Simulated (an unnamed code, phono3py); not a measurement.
# ZnS (F-43m): thermal conductivity with phono3py

Aim: with force constants in hand, see how mesh, solver, isotopes and boundaries change the conductivity of ZnS.

Measurements to reproduce:
- thermal conductivity 27 W/m/K near room temperature (given in “Combining the AFLOW GIBBS and Elastic Libraries to efficiently and robustly screen thermo-mechanical properties of solids”, 2017, arXiv:1611.05714)

Calculated with the unnamed code and phono3py 4.10.0; DFT r2SCAN, scalar-relativistic, plane waves, PAW, in the first sound run; inputs show where later runs differ.

The database entry behind the starting cell differs from other determinations of this structure, so it need not match the best structure at room temperature.

## Step 1: The starting structure

It takes space group F-43m (No. 216, cubic). The conventional cell has a = 5.389 Å, b = 5.389 Å, c = 5.389 Å, α = 90.00°, β = 90.00°, γ = 90.00°. Zn has 4 S at 2.33 Å nearest. Nearest to S lie 4 Zn at 2.33 Å. Farther neighbours, and contacts between anions beyond the nearest, are not listed.

As a file:

```cif
data_structure
_symmetry_space_group_name_H-M 'P 1'
_symmetry_Int_Tables_number 1
_cell_length_a 3.8106
_cell_length_b 3.8106
_cell_length_c 3.8106
_cell_angle_alpha 60.000
_cell_angle_beta 60.000
_cell_angle_gamma 60.000
_cell_volume 39.13
loop_
_atom_site_label
_atom_site_type_symbol
_atom_site_fract_x
_atom_site_fract_y
_atom_site_fract_z
_atom_site_occupancy
Zn1 Zn 0.25000 0.25000 0.25000 1
S2 S 0.00000 0.00000 0.00000 1
```

## Step 2: Where the constants come from

The input, input.yaml:

```yaml
crystal:
  lattice:
    - [0.0, 2.69453147, 2.69453147]
    - [2.69453147, 0.0, 2.69453147]
    - [2.69453147, 2.69453147, 0.0]
  atoms:
    - { symbol: Zn, position: [0.25, 0.25, 0.25] }
    - { symbol: S, position: [0.0, 0.0, 0.0] }
kpoints:
  mp_grid: { grid: [6, 6, 6] }
hamiltonian:
  xc: r2scan
scf:
  occupations: { method: fixed }
output:
  eigenvalues: true
phonons:
  method: fd
  dielectric: true
  qmesh: [6, 6, 6]
  temperatures: { t_max: 1000, t_step: 50 }
  qpath:
    path:
      - [[0.0, 0.0, 0.0], [0.5, 0.0, 0.5], [0.5, 0.25, 0.75], [0.375, 0.375, 0.75], [0.0, 0.0, 0.0], [0.5, 0.5, 0.5], [0.625, 0.25, 0.625], [0.5, 0.25, 0.75], [0.5, 0.5, 0.5], [0.375, 0.375, 0.75]]
      - [[0.625, 0.25, 0.625], [0.5, 0.0, 0.5]]
    npoints: 10
  third_order: { supercell: [3, 3, 3], pair_cutoff: 4.618 }
  lattice_thermal_conductivity:
    qmesh: [19, 19, 19]
    temperatures: [100.0, 150.0, 200.0, 300.0, 400.0, 500.0, 600.0, 800.0]
    isotope_mass_variance:
      - { species: S, variance: 0.0001651 }
      - { species: Zn, variance: 0.0005982 }
```

Command:

```
dft run input.yaml --threads 18 --pin off --max-ram 92160MiB --backend cuda --events-out ev --progress --plain --runs-dir out
```

It took 3.4 min on 1 × NVIDIA GB200 with 18 threads of Arm Neoverse V2, shared host; peak memory 2 GiB.

Numbers from this step:

```
highest frequency            : 342.2 cm⁻¹
κ at 300 K (relaxation time) : 42.19 W/m/K
κ at 300 K (full solution)   : 43.02 W/m/K
dipole term                  : run
third-order blocks           : 842
```

## Step 3: Relaxation-time solution

The base run: each mode relaxes on its own with natural isotopes, and rates are split into normal and umklapp parts.

This step: DFT r2SCAN, scalar-relativistic, plane waves, PAW; phono3py on the unnamed code's force constants (phono3py 4.10.0).

The input, phono3py.yaml:

```yaml
phono3py:
  version: "4.10.0"
  frequency_unit_conversion_factor: 15.633302
  symmetry_tolerance: 1.00000e-05

physical_unit:
  atomic_mass: "AMU"
  length: "angstrom"

space_group:
  type: "F-43m"
  number: 216
  Hall_symbol: "F -4 2 3"

primitive_matrix:
- [  1.000000000000000,  0.000000000000000,  0.000000000000000 ]
- [  0.000000000000000,  1.000000000000000,  0.000000000000000 ]
- [  0.000000000000000,  0.000000000000000,  1.000000000000000 ]

supercell_matrix:
- [   3,   0,   0 ]
- [   0,   3,   0 ]
- [   0,   0,   3 ]

# [primitive_cell block left out]
unit_cell:
  lattice:
  - [     0.000000000000000,     2.694531470000000,     2.694531470000000 ] # a
  - [     2.694531470000000,     0.000000000000000,     2.694531470000000 ] # b
  - [     2.694531470000000,     2.694531470000000,     0.000000000000000 ] # c
  points:
  - symbol: Zn # 1
    coordinates: [  0.250000000000000,  0.250000000000000,  0.250000000000000 ]
    mass: 65.380000
    reduced_to: 1
  - symbol: S # 2
    coordinates: [  0.000000000000000,  0.000000000000000,  0.000000000000000 ]
    mass: 32.060000
    reduced_to: 2

# [supercell block left out]
phonon_supercell_matrix:
- [   6,   0,   0 ]
- [   0,   6,   0 ]
- [   0,   0,   6 ]

# [phonon_primitive_cell block left out]
# [phonon_supercell block left out]
nac:
  born_effective_charge:
  - # 1 (Zn)
    - [  1.986998737500051,  0.000000000000000,  0.000000000000000 ]
    - [  0.000000000000000,  1.986998737500050,  0.000000000000000 ]
    - [  0.000000000000000,  0.000000000000000,  1.986998737500051 ]
  - # 2 (S)
    - [ -1.986998737500051,  0.000000000000000,  0.000000000000000 ]
    - [  0.000000000000000, -1.986998737500050,  0.000000000000000 ]
    - [  0.000000000000000,  0.000000000000000, -1.986998737500051 ]
  dielectric_constant:
    - [  5.429903000085194,  0.000000000000000,  0.000000000000000 ]
    - [  0.000000000000000,  5.429903000085195,  0.000000000000000 ]
    - [  0.000000000000000,  0.000000000000000,  5.429903000085194 ]
  unit_conversion_factor: 14.399645
```

Command:

```
phono3py phono3py.yaml --mesh 19 19 19 --br --isotope --nu --ts 100 150 200 300 400 500 600 800
```

Output:

```text
Rust backend (phonors) using rayon (8 threads).
Running in phono3py.load mode.
Spglib version 2.8.0
----------------------------- General settings -----------------------------
Run mode: conductivity-RTA
HDF5 data compression filter: gzip
Crystal structure was read from "phono3py.yaml".
Supercell (dim): [3 3 3]
Phonon supercell (dim-fc2): [6 6 6]
Primitive matrix:
  [1. 0. 0.]
  [0. 1. 0.]
  [0. 0. 1.]
Spacegroup: F-43m (216)
Use -v option to watch primitive cell, unit cell, and supercell structures.
NAC parameters were read from "phono3py.yaml".
fc3 was read from "fc3.hdf5".
fc2 was read from "fc2.hdf5".
----------------------------- Force constants ------------------------------
Max drift of fc3: -0.00090000 (xzy) -0.00090000 (xzy) -0.00090000 (xyz)
Max drift of fc2: 0.00040000 (zz) 0.00040000 (zz)
--------------------------- Calculation settings ---------------------------
Non-analytical term correction (NAC): True
NAC unit conversion factor:  14.39964
BZ integration: Tetrahedron-method
Temperature:  100.0  150.0  200.0  300.0  400.0 ... 800.0
Cutoff frequency: 0.01
Mesh sampling: [ 19 19 19 ]
Generating grid system ... [ 19 19 19 ]
fc3-r2q-transformation over three atoms: True
========================== Warning ==========================
 Phonon frequency of band index 1 at Gamma is calculated to be 0.031675.
 But this frequency is forced to be zero.
=============================================================
========================== Warning ==========================
 Phonon frequency of band index 2 at Gamma is calculated to be 0.031675.
 But this frequency is forced to be zero.
=============================================================
========================== Warning ==========================
 Phonon frequency of band index 3 at Gamma is calculated to be 0.031675.
 But this frequency is forced to be zero.
=============================================================
--------------------------- Phonon calculations ----------------------------
Use NAC by Gonze et al. (no real space sum in current implementation)
  PRB 50, 13035(R) (1994), PRB 55, 10355 (1997)
  G-cutoff distance: 1.22, Number of G-points: 307, Lambda: 0.30
Running harmonic phonon calculations...
-------------------- Lattice thermal conductivity (RTA) --------------------
Running heat capacity calculations...
Running velocity calculations...
Running isotope scattering calculations with tetrahedron method...
======================= Grid point 0 (1/220) =======================
q-point: ( 0.00  0.00  0.00)
Boundary mean free path (millimeter): 1000.000
Mass variance parameters: 5.98e-04 1.65e-04
Number of triplets: 220
Frequency     group velocity (x, y, z)     |gv|
   0.032   (   0.000    0.000   -0.000)    0.000
   0.032   (  -0.000    0.000   -0.000)    0.000
   0.032   (  -0.000    0.000   -0.000)    0.000
   8.192   (  -0.000    0.000   -0.000)    0.000
   8.192   (   0.000    0.000   -0.000)    0.000
   8.192   (   0.000    0.000    0.000)    0.000
======================= Grid point 1 (2/220) =======================
q-point: ( 0.05  0.00  0.00)
Boundary mean free path (millimeter): 1000.000
Mass variance parameters: 5.98e-04 1.65e-04
Number of triplets: 670
Frequency     group velocity (x, y, z)     |gv|
   0.424   ( -14.455   14.455   14.455)   25.037
   0.424   ( -14.455   14.455   14.455)   25.037
   1.035   ( -34.530   34.530   34.530)   59.808
   8.207   (  -1.025    1.025    1.025)    1.776
   8.207   (  -1.025    1.025    1.025)    1.776
  10.257   (   0.309   -0.309   -0.309)    0.534
[217 grid points left out]
======================= Grid point 1647 (220/220) =======================
q-point: (-0.26  0.47  0.21)
Boundary mean free path (millimeter): 1000.000
Mass variance parameters: 5.98e-04 1.65e-04
Number of triplets: 1810
Frequency     group velocity (x, y, z)     |gv|
   3.112   (   3.256    1.148    0.000)    3.453
   3.603   (  -0.721    1.853    0.000)    1.988
   5.752   (   1.500   -2.181   -0.000)    2.647
   9.094   (   0.574   -0.346   -0.000)    0.670
   9.370   (   1.838    0.333    0.000)    1.868
  10.079   (  -0.597    0.529    0.000)    0.798
=================== End of collection of collisions ===================
----------- Thermal conductivity (W/m-k) with tetrahedron method -----------
#  T(K)        xx         yy         zz         yz         xz         xy
  100.0     154.026    154.026    154.026      0.000     -0.000     -0.000
  150.0      88.529     88.529     88.529      0.000     -0.000     -0.000
  200.0      62.926     62.926     62.926      0.000     -0.000     -0.000
  300.0      41.046     41.046     41.046      0.000     -0.000     -0.000
  400.0      30.960     30.960     30.960      0.000     -0.000     -0.000
  500.0      25.015     25.015     25.015      0.000     -0.000     -0.000
  600.0      21.049     21.049     21.049      0.000     -0.000     -0.000
  800.0      16.040     16.040     16.040      0.000     -0.000     -0.000

Thermal conductivity related properties were written into
"kappa-m191919.hdf5".
Summary of calculation was written in "phono3py.yaml".
```

Run time: 34 s. Hardware: 8 threads of Arm Neoverse V1, shared host; peak memory 0.1 GiB.

Read from the output:

| Quantity | Value |
| --- | --- |
| κ at 300 K | 41.05 W/m/K |
| κ xx, yy, zz at 300 K | 41.05, 41.05, 41.05 W/m/K |
| normal share of three-phonon scattering at 300 K | 0.427 |

W/m/K. Kappa, by row:

| T (K) | xx | yy | zz | yz | xz | xy |
| --- | --- | --- | --- | --- | --- | --- |
| 100 | 154 | 154 | 154 | 0 | 0 | 0 |
| 150 | 88.53 | 88.53 | 88.53 | 0 | 0 | 0 |
| 200 | 62.93 | 62.93 | 62.93 | 0 | 0 | 0 |
| 300 | 41.05 | 41.05 | 41.05 | 0 | 0 | 0 |
| 400 | 30.96 | 30.96 | 30.96 | 0 | 0 | 0 |
| 500 | 25.02 | 25.02 | 25.02 | 0 | 0 | 0 |
| 600 | 21.05 | 21.05 | 21.05 | 0 | 0 | 0 |
| 800 | 16.04 | 16.04 | 16.04 | 0 | 0 | 0 |

Lattice thermal conductivity, xx against temperature:

| temperature (K) | lattice thermal conductivity, xx (W/m/K) |
| --- | --- |
| 100 | 154 |
| 150 | 88.5 |
| 200 | 62.9 |
| 300 | 41.0 |
| 400 | 31.0 |
| 500 | 25.0 |
| 600 | 21.1 |
| 800 | 16.0 |

Mean scattering rate at 300 K against frequency:

| frequency (THz) | normal (1/ps) | umklapp (1/ps) |
| --- | --- | --- |
| 0.21 | 0.00157 | 7.7e-5 |
| 0.64 | 0.00293 | 5.5e-4 |
| 1.07 | 0.00523 | 7.7e-4 |
| 1.50 | 0.00661 | 3.7e-4 |
| 1.93 | 0.00534 | 0.00316 |
| 2.35 | 0.0123 | 0.0144 |
| 2.78 | 0.0591 | 0.0894 |
| 3.21 | 0.116 | 0.214 |
| 3.64 | 0.0919 | 0.186 |
| 4.06 | 0.0365 | 0.0119 |
| 4.49 | 0.0692 | 0.0687 |
| 4.92 | 0.144 | 0.0931 |
| 5.35 | 0.443 | 0.536 |
| 5.78 | 0.559 | 1.09 |
| 6.20 | 0.469 | 1.22 |
| 6.63 | - | - |
| 7.06 | - | - |
| 7.49 | - | - |
| 7.91 | - | - |
| 8.34 | 1.34 | 0.932 |
| 8.77 | 0.559 | 1.04 |
| 9.20 | 0.148 | 0.451 |
| 9.63 | 0.0424 | 0.0214 |
| 10.05 | 0.057 | 0.0376 |

The base value at 300 K is 41.0 W/(m K).

The lattice thermal conductivity, xx is 41.0 W/m/K at 300 K, going as T^-1.0 above 200 K.

## Step 4: Two programs, one set of constants

This step: DFT r2SCAN, scalar-relativistic, plane waves, PAW (unnamed code).

The unnamed code's figure includes its coherence part. Comparison, by row:

| T (K) | unnamed-code RTA (W/m/K) | phono3py RTA (W/m/K) | difference (%) |
| --- | --- | --- | --- |
| 100 | 159.9 | 154 | -3.69 |
| 150 | 91.29 | 88.53 | -3.02 |
| 200 | 64.76 | 62.93 | -2.83 |
| 300 | 42.19 | 41.05 | -2.7 |
| 400 | 31.82 | 30.96 | -2.7 |
| 500 | 25.72 | 25.02 | -2.72 |
| 600 | 21.66 | 21.05 | -2.82 |
| 800 | 16.54 | 16.04 | -3.02 |

## Step 5: Without isotopes, third order supercell 3×3×3, supercell 6×6×6

Leaving out the isotope term shows how much the natural mass disorder scatters.

This step: DFT r2SCAN, scalar-relativistic, plane waves, PAW; phono3py on the unnamed code's force constants (phono3py 4.10.0).

phono3py.yaml is that of step 3.

Command:

```
phono3py phono3py.yaml --mesh 19 19 19 --br --ts 100 150 200 300 400 500 600 800
```

Output:

```text
[banner, memory and clock lines left out]
Rust backend (phonors) using rayon (8 threads).
Running in phono3py.load mode.
Spglib version 2.8.0
----------------------------- General settings -----------------------------
Run mode: conductivity-RTA
HDF5 data compression filter: gzip
Crystal structure was read from "phono3py.yaml".
Supercell (dim): [3 3 3]
Phonon supercell (dim-fc2): [6 6 6]
Primitive matrix:
  [1. 0. 0.]
  [0. 1. 0.]
  [0. 0. 1.]
Spacegroup: F-43m (216)
Use -v option to watch primitive cell, unit cell, and supercell structures.
NAC parameters were read from "phono3py.yaml".
fc3 was read from "fc3.hdf5".
fc2 was read from "fc2.hdf5".
----------------------------- Force constants ------------------------------
Max drift of fc3: -0.00090000 (xzy) -0.00090000 (xzy) -0.00090000 (xyz)
Max drift of fc2: 0.00040000 (zz) 0.00040000 (zz)
--------------------------- Calculation settings ---------------------------
Non-analytical term correction (NAC): True
NAC unit conversion factor:  14.39964
BZ integration: Tetrahedron-method
Temperature:  100.0  150.0  200.0  300.0  400.0 ... 800.0
Cutoff frequency: 0.01
Mesh sampling: [ 19 19 19 ]
Generating grid system ... [ 19 19 19 ]
fc3-r2q-transformation over three atoms: True
========================== Warning ==========================
 Phonon frequency of band index 1 at Gamma is calculated to be 0.031675.
 But this frequency is forced to be zero.
========================== Warning ==========================
 Phonon frequency of band index 2 at Gamma is calculated to be 0.031675.
 But this frequency is forced to be zero.
========================== Warning ==========================
 Phonon frequency of band index 3 at Gamma is calculated to be 0.031675.
 But this frequency is forced to be zero.
--------------------------- Phonon calculations ----------------------------
  PRB 50, 13035(R) (1994), PRB 55, 10355 (1997)
  G-cutoff distance: 1.22, Number of G-points: 307, Lambda: 0.30
Running harmonic phonon calculations...
-------------------- Lattice thermal conductivity (RTA) --------------------
Running heat capacity calculations...
Running velocity calculations...
======================= Grid point 0 (1/220) =======================
q-point: ( 0.00  0.00  0.00)
Boundary mean free path (millimeter): 1000.000
Number of triplets: 220
Frequency     group velocity (x, y, z)     |gv|
   0.032   (   0.000    0.000   -0.000)    0.000
   0.032   (  -0.000    0.000   -0.000)    0.000
   0.032   (  -0.000    0.000   -0.000)    0.000
   8.192   (  -0.000    0.000   -0.000)    0.000
   8.192   (   0.000    0.000   -0.000)    0.000
   8.192   (   0.000    0.000    0.000)    0.000
======================= Grid point 1 (2/220) =======================
q-point: ( 0.05  0.00  0.00)
Boundary mean free path (millimeter): 1000.000
Number of triplets: 670
Frequency     group velocity (x, y, z)     |gv|
   0.424   ( -14.455   14.455   14.455)   25.037
   0.424   ( -14.455   14.455   14.455)   25.037
   1.035   ( -34.530   34.530   34.530)   59.808
   8.207   (  -1.025    1.025    1.025)    1.776
   8.207   (  -1.025    1.025    1.025)    1.776
  10.257   (   0.309   -0.309   -0.309)    0.534
[217 grid points left out]
======================= Grid point 1647 (220/220) =======================
q-point: (-0.26  0.47  0.21)
Boundary mean free path (millimeter): 1000.000
Number of triplets: 1810
Frequency     group velocity (x, y, z)     |gv|
   3.112   (   3.256    1.148    0.000)    3.453
   3.603   (  -0.721    1.853    0.000)    1.988
   5.752   (   1.500   -2.181   -0.000)    2.647
   9.094   (   0.574   -0.346   -0.000)    0.670
   9.370   (   1.838    0.333    0.000)    1.868
  10.079   (  -0.597    0.529    0.000)    0.798
=================== End of collection of collisions ===================
----------- Thermal conductivity (W/m-k) with tetrahedron method -----------
#  T(K)        xx         yy         zz         yz         xz         xy
  100.0     252.185    252.185    252.185      0.000     -0.000     -0.000
  150.0     123.761    123.761    123.761      0.000     -0.000     -0.000
  200.0      82.155     82.155     82.155      0.000     -0.000     -0.000
  300.0      49.970     49.970     49.970      0.000     -0.000     -0.000
  400.0      36.262     36.262     36.262      0.000     -0.000     -0.000
  500.0      28.567     28.567     28.567      0.000     -0.000     -0.000
  600.0      23.606     23.606     23.606      0.000     -0.000     -0.000
  800.0      17.557     17.557     17.557      0.000     -0.000     -0.000

Thermal conductivity related properties were written into
"kappa-m191919.hdf5".
Summary of calculation was written in "phono3py.yaml".
```

Run time: 39 s. Hardware: 8 threads; peak memory 0.1 GiB.

Read from the output:

| Quantity | Value |
| --- | --- |
| κ at 300 K | 49.97 W/m/K |
| κ xx, yy, zz at 300 K | 49.97, 49.97, 49.97 W/m/K |

W/m/K. Kappa, by row:

| T (K) | xx | yy | zz | yz | xz | xy |
| --- | --- | --- | --- | --- | --- | --- |
| 100 | 252.2 | 252.2 | 252.2 | 0 | 0 | 0 |
| 150 | 123.8 | 123.8 | 123.8 | 0 | 0 | 0 |
| 200 | 82.16 | 82.16 | 82.16 | 0 | 0 | 0 |
| 300 | 49.97 | 49.97 | 49.97 | 0 | 0 | 0 |
| 400 | 36.26 | 36.26 | 36.26 | 0 | 0 | 0 |
| 500 | 28.57 | 28.57 | 28.57 | 0 | 0 | 0 |
| 600 | 23.61 | 23.61 | 23.61 | 0 | 0 | 0 |
| 800 | 17.56 | 17.56 | 17.56 | 0 | 0 | 0 |

κ at 300 K goes from 41.0 in the base run to 50.0 W/(m K).

(Part 1 of 5 ends here.)

[Long decimals in the printed logs are rounded to 6 places.]

[Logs are printed without paths, hosts, clocks, repeated set-up lines and the standing remarks that a program may print on its own settings, such as how far it seeks lower states.]

[Hosts, paths, dates, database ids (printed as entryN), source tags and the programs' standing remarks are cut or masked in the printed files.]

[Where the starting crystal was built by hand or by swapping elements, it need not be the compound's stable phase.]

[A step with changed settings may run another functional than the one named; its input shows which.]

[Pressures of single members of a volume series are the stress at the run's cutoff; with an incomplete basis they can lie off −dE/dV of the same runs, and they are not shown converged.]
